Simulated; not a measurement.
## BaThO3: photoexcited carriers and the lattice

Aim: how do the phonons, stress and gap of BaThO3 respond when electrons are lifted over the gap?

Program: an electronic-structure code. Level of theory: DFT PBEsol, scalar-relativistic, plane waves, PAW. Results are calculated unless marked as measured.

The database entry behind the starting cell is an old determination (1934), so it need not match the best structure at ambient conditions.

## 1. Set-up

The structure is cubic, space group Pm-3m (No. 221). The conventional cell has a = 4.480 Å, b = 4.480 Å, c = 4.480 Å, α = 90.00°, β = 90.00°, γ = 90.00°. Nearest to Ba lie 12 O at 3.17 Å. Nearest to Th lie 6 O at 2.24 Å. Nearest to O lie 2 Th at 2.24 Å and 4 Ba at 3.17 Å. Farther neighbours and most contacts between anions are not listed.

## 2. Run at the given cell

The cell keeps its given size, so that the results do not carry the functional's error in volume. Symmetry or small forces leave the ions in place.

File input.yaml:

```yaml
crystal:
  lattice:
    - [4.48, 0.0, 0.0]
    - [0.0, 4.48, 0.0]
    - [0.0, 0.0, 4.48]
  atoms:
    - { symbol: Ba, position: [0.0, 0.0, 0.0] }
    - { symbol: Th, position: [0.5, 0.5, 0.5] }
    - { symbol: O, position: [0.5, 0.5, 0.0] }
    - { symbol: O, position: [0.0, 0.5, 0.5] }
    - { symbol: O, position: [0.5, 0.0, 0.5] }
kpoints:
  mp_grid: { grid: [6, 6, 6] }
hamiltonian:
  xc: pbesol
scf:
  occupations: { method: gaussian, width: 0.02 }
output:
  forces: true
  stress: true
  eigenvalues: true
  populations: true
  write_density: true
  write_potential: true
  elf: true
  volumetric_format: npy
```

On the command line:

```bash
$ dft run input.yaml --threads 4 --pin off --max-ram 9216MiB --backend cpu --events-out ev --progress --plain --runs-dir out
```

Numbers of over 12 decimals in the logs are rounded to 6 here.

What it wrote:

```text
Th: projections on atomic orbitals take those of the free atom [Xe 4f14 5d10] 5f0 6s2 6p6 6d2 7s2, of charge +0.00 (hamiltonian.pseudopotentials.projection_atoms); the dataset's partial waves leave at most 9.8e-5 of an orbital's norm unspanned inside its sphere
Engine: dft, aarch64-unknown-linux-gnu
Pseudopotentials: kind: paw
Pseudopotential: Ba, paw, valence charge 10, recommended cutoff 420 eV (normal), Ba.paw
Pseudopotential: Th, paw, valence charge 12, recommended cutoff 420 eV (normal), Th.paw
Pseudopotential: O, paw, valence charge 6, recommended cutoff 420 eV (normal), O.paw
Functional definition: PBEsol
  exchange = pbesol_x
  correlation = pbesol_c
Crystal: 5 atoms, lattice volume = 89.915 Å³
Basis set: ecut = 420 eV, 1791 PW (Γ), exchange–correlation on 60×60×60 points (8 copies of the dense FFT grid, shifted against one another)
Bands: 25, of which v1, the nominal top of the filled ones, is band 20 counted from 1 (19 counted from 0)
Symmetry: 48 space group operations
Space group: Pm-3m (ITA 221), of the structure as read, at distance tolerance 4.5e-5 Å
k-points: 20 of 216
Non-local potential: Ba, projectors of the file, l = 0: 3, l = 1: 2, l = 2: 2, l = 3: 2
Non-local potential: Th, projectors of the file, l = 0: 3, l = 1: 2, l = 2: 2, l = 3: 3
Non-local potential: O, projectors of the file, l = 0: 2, l = 1: 2, l = 2: 1
PAW form: soft (Blöchl's): semilocal exchange-correlation on the pseudo side does not see the compensation charge
PAW frozen core: Ba, regenerated for the run's functional, and the local potential with it (the file was generated under x = pbe(κ = 0.804, μ = 0.219515), c = pbe(β = 0.066725))
PAW frozen core: Th, regenerated for the run's functional, and the local potential with it (the file was generated under x = pbe(κ = 0.804, μ = 0.219515), c = pbe(β = 0.066725))
PAW frozen core: O, regenerated for the run's functional, and the local potential with it (the file was generated under x = pbe(κ = 0.804, μ = 0.219515), c = pbe(β = 0.066725))
PAW one-centre angular grid: Ba, 194 points (default); XC on 64 Gauss nodes
PAW one-centre angular grid: Th, 590 points (default); XC on 64 Gauss nodes
PAW one-centre angular grid: O, 110 points (default); XC on 64 Gauss nodes
Initial density: superposition of atomic densities (neutral atoms: chi_scale 0, normalization atom), corrected by the library's trained network
Initial wavefunctions: pseudopotential atomic-orbital guess
Functional: x = pbesol(κ = 0.804, μ = 0.123457), c = pbesol(β = 0.046)
SCF iter   1: F=—  HF=-20610.060040 eV  |F-HF|=—  |Δ(HF+E_count)|=         —  Δρ=1.53e-2  dr2=1.87e-1  ethr=1.77e-3  ⟨swp⟩=7.7  Hψ=2847  notcnv=0
preconditioner: auto → Resta (q_TF=auto, 2.384 Å⁻¹)  ε∞=4.4  [insulator: Δε(μ)=2.664 eV  Ē_g=12.813 eV  σ=0.020 eV  W_gap=1.00  n_scr=18 (ndim 8)  ℏωp=23.5 eV  f_vac=0.001  D(μ)=0.00/eV (n_scr^D=0)  ε∞_Penn≈4.4]
SCF iter   2: F=—  HF=-20610.016440 eV  |F-HF|=—  |Δ(HF+E_count)|=   4.36e-2  Δρ=4.81e-3  dr2=1.41e-2  ethr=4.68e-4  ⟨swp⟩=2.8  Hψ=1043  notcnv=0  defer=19
SCF iter   3: F=—  HF=-20610.013387 eV  |F-HF|=—  |Δ(HF+E_count)|=   3.05e-3  Δρ=1.12e-3  dr2=1.26e-3  ethr=3.54e-5  ⟨swp⟩=2.4  Hψ=806  notcnv=0  defer=20
SCF iter   4: F=—  HF=-20610.013234 eV  |F-HF|=—  |Δ(HF+E_count)|=   1.53e-4  Δρ=3.63e-4  dr2=8.10e-5  ethr=3.16e-6  ⟨swp⟩=3.0  Hψ=965  notcnv=0  defer=20
SCF iter   5: F=—  HF=-20610.013143 eV  |F-HF|=—  |Δ(HF+E_count)|=   9.10e-5  Δρ=5.46e-5  dr2=4.03e-6  ethr=2.03e-7  ⟨swp⟩=2.0  Hψ=725  notcnv=0  defer=20
SCF iter   6: F=—  HF=-20610.013143 eV  |F-HF|=—  |Δ(HF+E_count)|=   6.09e-8  Δρ=2.14e-5  dr2=6.30e-7  ethr=1.01e-8  ⟨swp⟩=2.5  Hψ=813  notcnv=0  defer=20
SCF iter   7: F=-20610.013143 eV  HF=-20610.013143 eV  |F-HF|=2.62e-8  |Δ(HF+E_count)|=   4.52e-8  Δρ=4.89e-6  dr2=3.54e-8  ethr=2.50e-10  ⟨swp⟩=14.6  Hψ=4100  notcnv=0
SCF 1 converged in 7 iterations: F = -20610.013143 eV  dr2 = 3.54e-8
  greatest PAW one-centre occupation: 0.981 electrons in one spin orbital (limit 2), on the Th atom at site 1 (counted from 0), in its partial waves of l = 0
SCF converged after 7 iterations
Free energy (F): -20610.013143 eV
Harris-Foulkes:  -20610.013143 eV  (|F-HF|=2.62e-8)
Internal energy: -20610.013143 eV  (E = F + TS)
E sigma→0 (E₀):  -20610.013143 eV
Fermi energy:    11.622945 eV
--- Per-component energies (eV) ---
  E_band       = -20.505860
  E_kinetic    = 928.735199
  E_local      = -1749.448275  (includes V_loc(G=0)·N_el)
  E_nonlocal   = 364.808033
  E_hartree    = 613.508376
  E_xc         = -776.308506
  E_vxc        = -599.979851  (∫ρ·V_xc dr)
  E_paw        = -17471.501117  (= ΣΔE_a)
  E_vpaw       = -191.652574  (= ΣTr[D̂ρ^β])
  E_aug_tail   = 0.007285  (compensation charges beyond the density's cutoff)
  E_ewald      = -2520.208761
  E_core_change = 0.394625  (= ΣΔE_core)
  E_smearing   = -0.000000  (= −TS)
  E_closure    = -0.000000  (closes the sum)
  Σ components = -20610.013143   (vs F -20610.013143, Δ=0.00e0)
--- Forces (eV/Å), atoms counted from 1 ---
  atom   1  Ba    -0.00000000    -0.00000000    -0.00000000
  atom   2  Th     0.00000000    -0.00000000     0.00000000
  atom   3  O      0.00000000    -0.00000000     0.00000000
  atom   4  O      0.00000000    -0.00000000     0.00000000
  atom   5  O      0.00000000    -0.00000000    -0.00000000
  max |Σ_I F_I| component: 9.95e-29 eV/Å
--- Stress (GPa, compression-positive) ---
        5.457427      -0.000000       0.000000
        0.000000       5.457427       0.000000
        0.000000       0.000000       5.457427
  P = ⅓ Tr σ = 5.4574 GPa (54.574 kbar)
--- Band table (eV; the first three rows and the last of 20) ---
  k-point 0: bands = [... 16 lower, 8.0249, 10.1707, 10.1707, 10.1707, 13.0752, 13.0752, 13.2114, 13.5610, ... 1 higher]
  k-point 1: bands = [... 16 lower, 7.9521, 9.4258, 10.1057, 10.1057, 13.4040, 13.4197, 13.6855, 13.7787, ... 1 higher]
  k-point 2: bands = [... 16 lower, 7.7818, 8.0955, 9.9972, 9.9972, 14.0369, 14.1031, 14.1434, 14.9856, ... 1 higher]
  k-point 19: bands = [... 16 lower, 7.1841, 8.9979, 8.9979, 8.9979, 13.9485, 13.9485, 13.9485, 14.9911, ... 1 higher]
--- Löwdin populations: 5 sites ---
  site symbol       q [e]
     0     Ba      8.1669
     1     Th     11.5245
     2      O      6.6644
     3      O      6.6644
     4      O      6.6644
  spilling = 0.007885 (of n_electrons = 40.000000)
```

Run time: 1.2 s. Hardware: 4 threads of Arm Neoverse V2, shared host; peak memory 0.41 GiB.

Numbers from this step:

| Property | Result |
| --- | --- |
| free energy | -20610.0131 eV |
| pressure | 5.457 GPa |
| energy per atom | -4122.0026 eV |
| volume per atom | 17.98 Å³/atom |
| VBM k | 0, 0, 0 |
| CBM k | 0, 0, 0 |
| gap on the ground-state mesh | 2.904 eV |
| direct gap on the ground-state mesh | 2.904 eV |

ELF in the ac plane at fractional y = 0.500, with atoms of Th and O within 0.2 Å of it. It is the smooth field of the valence electrons, not physical close to the nuclei.

Ten even steps from '_' (0.01) to '@' (0.81), each cell a mean:
```
____..==%%@@%%##@@@@##::____
______::++%%@@@@@@##==..____
--::____..--==++==::..__..::
##**--..::==++**++--....==##
@@@@++::++@@%%%%@@%%--::##@@
%%@@##--##@@==::##@@++==@@@@
++@@%%==##**____::%%**++@@##
##@@%%--##%%::__==%%++==@@%%
@@@@**::**@@%%**@@@@==--%%@@
%%##==..--**######++::..++%%
++--..__..::--==--::..__::==
..____..==**%%%%##++--____..
______--##@@@@@@@@@@**::____
____..++%%@@##++%%@@##--____
```
Columns run along a (4.5 Å), rows up along c (4.5 Å). Atoms in or near the plane, at fractional coordinates: Th at (0.50, 0.50), O at (0.50, 0.00), O at (0.00, 0.50).

Electrostatic potential energy in the ac plane at fractional y = 0.500, with atoms of Th and O within 0.2 Å of it. With pseudopotentials it is smooth inside the atoms' cores, unlike the true potential.

Ten even steps from '0' (-70 eV) to '9' (14 eV), each cell a mean:
```
99999744589999
99999976899999
99999998999999
99999876789999
89997532468998
56986200047985
35885100026864
45886100037974
78987411258997
99998765679999
99999888899999
99999988999999
99999855699999
99999743589999
```
Columns run along a (4.5 Å; values clipped at the 3rd and 97th percentile), rows up along c (4.5 Å). Atoms in or near the plane, at fractional coordinates: Th at (0.50, 0.50), O at (0.50, 0.00), O at (0.00, 0.50).

Valence density in the ac plane at fractional y = 0.500, with atoms of Th and O within 0.2 Å of it. It is the smooth field of the valence electrons, not physical close to the nuclei.

Ten even steps from '_' (0.0 e/Å³) to '@' (6.8 e/Å³), each cell a mean:
```
__________::**%%==..________
__________..::--::__________
______________..____________
____________......__________
....______..::::....______..
**--..__..::....::....__::==
@@**::__..::..__..::....--%%
%%++..__..::......::..__::**
::..____....::::::..____..::
__________........__________
____________________________
____________..::..__________
__________..++**--..________
__________::%%@@**..________
```
Columns run along a (4.5 Å), rows up along c (4.5 Å). Atoms in or near the plane, at fractional coordinates: Th at (0.50, 0.50), O at (0.50, 0.00), O at (0.00, 0.50).

## 3. Self-consistent run, excited electrons 0 e/cell

input.yaml, the sections that differ from step 2:

```yaml
kpoints:
  mp_grid: { grid: [8, 8, 8] }
scf:
  occupations: { method: fermi_dirac, width: 0.026 }
  n_extra_bands: 11
output:
  forces: true
  stress: true
  eigenvalues: true
  populations: true
# crystal, hamiltonian: as in step 2
```

What it wrote:

```text
[...]
Crystal: 5 atoms, lattice volume = 89.915 Å³
Basis set: ecut = 420 eV, 1791 PW (Γ), exchange–correlation on 60×60×60 points (8 copies of the dense FFT grid, shifted against one another)
Bands: 31, of which v1, the nominal top of the filled ones, is band 20 counted from 1 (19 counted from 0)
Symmetry: 48 space group operations
[...]
k-points: 35 of 512
[...]
SCF iter   1: F=—  HF=-20610.060113 eV  |F-HF|=—  |Δ(HF+E_count)|=         —  Δρ=1.51e-2  dr2=1.80e-1  ethr=1.77e-3  ⟨swp⟩=8.1  Hψ=6352  notcnv=0  defer=10
[...]
SCF iter   7: F=-20610.013446 eV  HF=-20610.013446 eV  |F-HF|=1.11e-8  |Δ(HF+E_count)|=   5.20e-8  Δρ=3.56e-6  dr2=1.75e-8  ethr=2.50e-10  ⟨swp⟩=4.2  Hψ=3061  notcnv=0
SCF 1 converged in 7 iterations: F = -20610.013446 eV  dr2 = 1.75e-8
[...]
SCF converged after 7 iterations
Free energy (F): -20610.013446 eV
[...]
Internal energy: -20610.013446 eV  (E = F + TS)
E sigma→0 (E₀):  -20610.013446 eV
Fermi energy:    11.638046 eV
[...]
--- Stress (GPa, compression-positive) ---
        5.457836      -0.000000       0.000000
       -0.000000       5.457836       0.000000
        0.000000       0.000000       5.457836
  P = ⅓ Tr σ = 5.4578 GPa (54.578 kbar)
--- Band table (eV; the first three rows and the last of 35) ---
  k-point 0: bands = [... 16 lower, 8.0248, 10.1706, 10.1706, 10.1706, 13.0752, 13.0752, 13.2114, 13.5610, ... 7 higher]
  k-point 1: bands = [... 16 lower, 7.9831, 9.7311, 10.1314, 10.1314, 13.2685, 13.2764, 13.5371, 13.6314, ... 7 higher]
  k-point 2: bands = [... 16 lower, 7.8720, 8.7136, 10.0484, 10.0484, 13.7414, 13.7731, 13.8364, 14.4184, ... 7 higher]
  k-point 34: bands = [... 16 lower, 7.1841, 8.9978, 8.9978, 8.9978, 13.9485, 13.9485, 13.9485, 14.9911, ... 7 higher]
--- Löwdin populations: 5 sites ---
  site symbol       q [e]
     0     Ba      8.1670
     1     Th     11.5245
     2      O      6.6644
     3      O      6.6644
     4      O      6.6644
  spilling = 0.007884 (of n_electrons = 40.000000)
```

Run time: 1.8 s. Hardware: 4 threads; peak memory 0.44 GiB; 6.5 s of CPU time.

This step gave:

```
free energy                         : -20610.0134 eV
energy per atom                     : -4122.0027 eV
gap on the ground-state mesh        : 2.905 eV
direct gap on the ground-state mesh : 2.905 eV
```

At this level the gap is 2.90 eV on the k-mesh of the self-consistent run, which can miss the band edges.

## 4. Phonons, excited electrons 0 e/cell

The force constants come from forces on displaced atoms.

input.yaml, as its differences from that of step 3:

```diff
@@ -19,5 +19,5 @@
 output:
-  forces: true
-  stress: true
   eigenvalues: true
-  populations: true
+phonons:
+  method: fd
+  supercell: [1, 1, 1]
```

What it wrote:

```text
[...]
Crystal: 5 atoms, lattice volume = 89.915 Å³
Basis set: ecut = 420 eV, 1791 PW (Γ), exchange–correlation on 60×60×60 points (8 copies of the dense FFT grid, shifted against one another)
Bands: 31, of which v1, the nominal top of the filled ones, is band 20 counted from 1 (19 counted from 0)
Symmetry: 48 space group operations
k-points: 35 of 512
[...]
SCF iter   1: F=—  HF=-20610.060113 eV  |F-HF|=—  |Δ(HF+E_count)|=         —  Δρ=1.51e-2  dr2=1.80e-1  ethr=1.77e-3  ⟨swp⟩=8.1  Hψ=6352  notcnv=0  defer=10
[...]
SCF iter   9: F=-20610.013446 eV  HF=-20610.013446 eV  |F-HF|=3.27e-11  |Δ(HF+E_count)|=  2.26e-10  Δρ=1.52e-7  dr2=2.21e-11  ethr=1.00e-12  ⟨swp⟩=10.8  Hψ=6599  notcnv=0
SCF 1 converged in 9 iterations: F = -20610.013446 eV  dr2 = 2.21e-11
[...]
Symmetry: 6 space group operations
k-points: 65 of 512 (time reversal used)
[...]
iter 1 solved again at ethr=3.67e-8 eV; its pass at ethr=3.10e-3 eV (dr2=1.47e-5 eV) is discarded
[...]
SCF iter   7: F=-20610.013444 eV  HF=-20610.013444 eV  |F-HF|=3.64e-12  |Δ(HF+E_count)|=  1.82e-11  Δρ=3.60e-8  dr2=7.96e-13  ethr=1.00e-12  ⟨swp⟩=4.9  Hψ=8972  notcnv=0
SCF 2 converged in 7 iterations: F = -20610.013444 eV  dr2 = 7.96e-13
[...]
SCF iter   7: F=-20610.013394 eV  HF=-20610.013394 eV  |F-HF|=3.64e-12  |Δ(HF+E_count)|=  2.18e-11  Δρ=3.18e-8  dr2=6.75e-13  ethr=1.00e-12  ⟨swp⟩=6.0  Hψ=8348  notcnv=0
SCF 3 converged in 7 iterations: F = -20610.013394 eV  dr2 = 6.75e-13
Symmetry: 2 space group operations
k-points: 150 of 512 (time reversal used)
[...]
SCF iter   8: F=-20610.013431 eV  HF=-20610.013431 eV  |F-HF|=1.09e-11  |Δ(HF+E_count)|=  1.46e-11  Δρ=5.80e-8  dr2=2.53e-12  ethr=1.00e-12  ⟨swp⟩=6.2  Hψ=19219  notcnv=0
SCF 4 converged in 8 iterations: F = -20610.013431 eV  dr2 = 2.53e-12
SCF converged after 9 iterations
Free energy (F): -20610.013446 eV
[...]
Internal energy: -20610.013446 eV  (E = F + TS)
E sigma→0 (E₀):  -20610.013446 eV
Fermi energy:    11.637997 eV
[...]
--- Band table (eV; the first three rows and the last of 35) ---
  k-point 0: bands = [... 16 lower, 8.0248, 10.1705, 10.1705, 10.1705, 13.0752, 13.0752, 13.2114, 13.5609, ... 7 higher]
  k-point 1: bands = [... 16 lower, 7.9830, 9.7310, 10.1313, 10.1313, 13.2685, 13.2764, 13.5371, 13.6314, ... 7 higher]
  k-point 2: bands = [... 16 lower, 7.8720, 8.7135, 10.0483, 10.0483, 13.7414, 13.7731, 13.8364, 14.4184, ... 7 higher]
  k-point 34: bands = [... 16 lower, 7.1840, 8.9978, 8.9978, 8.9978, 13.9485, 13.9485, 13.9485, 14.9910, ... 7 higher]
--- Phonons: 3 displaced members + reference (amplitude 0.0025 Å, Σ member SCF iterations 22) ---
  symmetry images taken by strict's conditions (phonons.symmetry_images: auto; settled by no image being taken that strict refuses)
  ASR residual: 2.279e-4 → 0.000e0 eV/Å²; symmetrization residual: 1.522e-4 eV/Å²
  largest component of a force at the reference: 2.7e-29 eV/Å
  ASR residual per site (eV/Å²): 9.43e-5 2.28e-4 6.36e-5 6.36e-5 6.36e-5
  Γ frequencies (cm⁻¹): -132.75 -132.75 -132.75 -117.84 -117.84 -117.84 0.00 0.00 0.00 119.38 119.38 119.38 536.63 536.63 536.63
  density of states and harmonic sums: on the 14×14×14 q-mesh, interpolated from the force constants of a 1×1×1 supercell (no non-analytic term)
  largest difference from the sums on the solved wave vectors: F 7.06e-1 eV, S 9.64e-4 and C_V 2.60e-4 eV/K
  zero-point energy: 0.129034 eV/cell   skipped modes (ω ≤ 0): 723, of them read as no rigid motion or as one in doubt: 720 (6.000e0 modes/cell left out, lowest -132.75 cm⁻¹)   left out of the sums: 4.00e-1 of the cell's modes: C_V's classical limit lies that fraction below 3 k_B per atom; for a crystal, a wire or a layer, F and S can be off by more, and a phonons.interpolated_qmesh denser along its periods is the remedy for the sampling
```

Wall time 15 s (4 threads); peak memory 0.64 GiB; 58 s of CPU time.

This step gave:

```yaml
point_group: m-3m
```

## 5. Self-consistent run, excited carriers

input.yaml, the sections that differ from step 4:

```yaml
scf:
  occupations: { method: fermi_dirac, width: 0.026, conduction_electrons: 0.05 }
  n_extra_bands: 11
output:
  forces: true
  stress: true
  eigenvalues: true
  populations: true
# crystal, kpoints, hamiltonian: as in step 4
# phonons: removed
```

What it wrote:

```text
[...]
Crystal: 5 atoms, lattice volume = 89.915 Å³
Basis set: ecut = 420 eV, 1791 PW (Γ), exchange–correlation on 60×60×60 points (8 copies of the dense FFT grid, shifted against one another)
Bands: 32, of which v1, the nominal top of the filled ones, is band 20 counted from 1 (19 counted from 0)
Symmetry: 48 space group operations
[...]
k-points: 35 of 512
[...]
k-point 2: bands = [... 16 lower, 7.8318, 8.6580, 9.9805, 9.9805, 13.7576, 13.7877, 13.8289, 14.4182, ... 8 higher]
  k-point 34: bands = [... 16 lower, 7.1232, 8.9561, 8.9561, 8.9561, 13.9563, 13.9563, 13.9563, 14.9425, ... 8 higher]
--- Löwdin populations: 5 sites ---
  site symbol       q [e]
     0     Ba      8.1670
     1     Th     11.5195
     2      O      6.6570
     3      O      6.6570
     4      O      6.6570
  spilling = 0.008568 (of n_electrons = 40.000000)
[key lines of the parts left out:]
SCF converged after 9 iterations
Free energy (F): -20609.858426 eV
Fermi energy:    11.690384 (holes 10.058813, electrons 13.321955) eV
P = ⅓ Tr σ = 5.0595 GPa (50.595 kbar)
```

The job ended after 2 s (4 threads; peak memory 0.43 GiB).

(Part 1 of 2 ends here.)

[Launcher and loader lines and one remark on files are left out of these logs.]

[Logs are printed without paths, hosts, clocks, repeated set-up lines and the standing remarks that a program may print on its own settings, such as how far it seeks lower states.]

[Hosts, paths, dates, database ids (printed as entryN), source tags and the programs' standing remarks are cut or masked in the printed files.]
